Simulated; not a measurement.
The system is MgAu (Pm-3m), space group Pm-3m.

```xyz
2
Lattice="3.2587 0.0000 0.0000 0.0000 3.2587 0.0000 0.0000 0.0000 3.2587" Properties=species:S:1:pos:R:3 pbc="T T T"
Mg    1.6293    1.6293    1.6293
Au    0.0000    0.0000    0.0000
```

Level of theory: DFT PBEsol, scalar-relativistic, plane waves, PAW. Settings: cutoff 420 eV, 12×12×12 k-mesh, 4×4×4 q-mesh, Methfessel-Paxton occupations, smearing width 0.15 eV. With no gap, or one that is small against the smearing, the frequencies hang on the k mesh and the smearing, most of all near Kohn anomalies. The phonon runs are without spin polarisation, although the cell has an odd electron count. Spin-orbit coupling is left out, which can matter for the heavy elements here.

Interpolated from a 4×4×4 q mesh.

The database entry behind the starting cell differs from later determinations by our own check (0.1 to 0.3 % short, probably kX units), so it need not match the best structure at ambient conditions.

Q: Give the phonon branches at this level of theory.

With 2 atoms in the cell there are 6 branches, three of them acoustic and zero at Γ. The masses differ by a factor of 8.1 (Au against Mg): the 3 top branches, three for each Mg, split off, and on this path no mode lies between 78 and 195 cm⁻¹. The highest branch reaches 279 cm⁻¹ on this path, at X. No branch goes imaginary on this path.

Phonon branches along the path, in cm⁻¹:

```
    point  branch 1  branch 2  branch 3  branch 4  branch 5  branch 6
        Γ         0         0         0       205       205       205
  halfway        51        51        62       206       206       246
        X        67        67        78       209       209       279
  halfway        51        56        68       202       235       272
        M        33        33        68       195       258       258
  halfway        26        62        72       204       233       248
        Γ         0         0         0       205       205       205
  halfway        48        48        68       235       235       242
        R        62        62        62       258       258       258
  halfway        49        51        61       230       235       266
        X        67        67        78       209       209       279
jump to R        62        62        62       258       258       258
  halfway        53        53        61       230       260       260
        M        33        33        68       195       258       258
```

The phonon branches as a text plot (rows in cm⁻¹):

```
    273 |      ******                                *****
    262 |    **      ******                  ********     *******
    250 |   *        **  *****           ****    **        *
    238 |           *      ****        ****        **       *
    227 |  *       *          **     ***            **       *
    215 | *      **            **   ***               ***     *
    203 |*************    **********                     *     *
    192 |             ****                                      *
    180 |
    169 |
    157 |
    145 |
    134 |
    122 |
    110 |
     99 |
     87 |
     76 |     ****           **      ***                **
     64 |   ****************** *        *** *********************
     52 |   **     **    *    * *   *   *****    ******     **
     41 |  *        *** *      *     ***                      ***
     29 | **           ******** ** **
     17 |*                     *** *
      6 |                        **
         Γ      X      M          Γ            R        X|R     M
```

Measured cost: 4.7 min on 4 threads of Arm Neoverse V1, shared host (DFPT phonons, PBEsol, MgAu, 2 atoms, k-mesh 12×12×12, cutoff 420 eV, q-mesh 4×4×4).

[Logs are printed without paths, hosts, clocks, repeated set-up lines and the standing remarks that a program may print on its own settings, such as how far it seeks lower states.]

[Hosts, paths, dates, database ids (printed as entryN), source tags and the programs' standing remarks are cut or masked in the printed files.]
